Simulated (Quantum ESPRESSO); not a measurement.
```cif
data_caf2
_symmetry_space_group_name_H-M 'Fm-3m'
_symmetry_Int_Tables_number 225
_cell_length_a 5.4620
_cell_length_b 5.4620
_cell_length_c 5.4620
_cell_angle_alpha 90.000
_cell_angle_beta 90.000
_cell_angle_gamma 90.000
_cell_volume 162.95
loop_
_atom_site_label
_atom_site_type_symbol
_atom_site_symmetry_multiplicity
_atom_site_Wyckoff_symbol
_atom_site_fract_x
_atom_site_fract_y
_atom_site_fract_z
_atom_site_occupancy
Ca1 Ca 4 a 0.00000 0.00000 0.00000 1
F1 F 8 c 0.25000 0.25000 0.75000 1
_calc_subject 'Optical response of CaF2 (Fluorite)'
_calc_method 'DFT, PBE, plane waves with norm-conserving potentials (PseudoDojo), scalar-relativistic, independent-particle optical response without local fields and without the non-local commutator (and 2 further levels or steps)'
_calc_program 'Quantum ESPRESSO 7.5'
_calc_settings_of_one_run 'response mesh 10×10×10, line width 0.3 eV, cutoff 90 Ry'
_calc_cost '4 runs, 5.5 min in all on 4 MPI ranks of Arm Neoverse V2, shared host (the runs of this entry)'
_calc_notes 'Excitons and phonon-assisted transitions are missing, and so are local fields; PBE gaps are as a rule too small, which pulls the onset down and ε∞ up. epsilon.x leaves out the commutator of the non-local potential, so its intensities are off, as a rule too high.'
_calc_electronic_dielectric_constant_eps_infinity_mean_over_x_y_and_z_by_symmetry_where_fewer_were_run_independent_particles '2.91'
_calc_main_peak_of_im_epsilon_first_axis '10.5 eV'
_calc_centre_of_weight_of_the_strongest_loss_peak_in_the_window_first_axis '13.6 eV'
```

[Machine, clock, banner and «Message from routine» lines are left out of the logs.]

[Logs are printed without paths, hosts, clocks, repeated set-up lines and the standing remarks that a program may print on its own settings, such as how far it seeks lower states.]

[Hosts, paths, dates, database ids (printed as entryN), source tags and the programs' standing remarks are cut or masked in the printed files.]
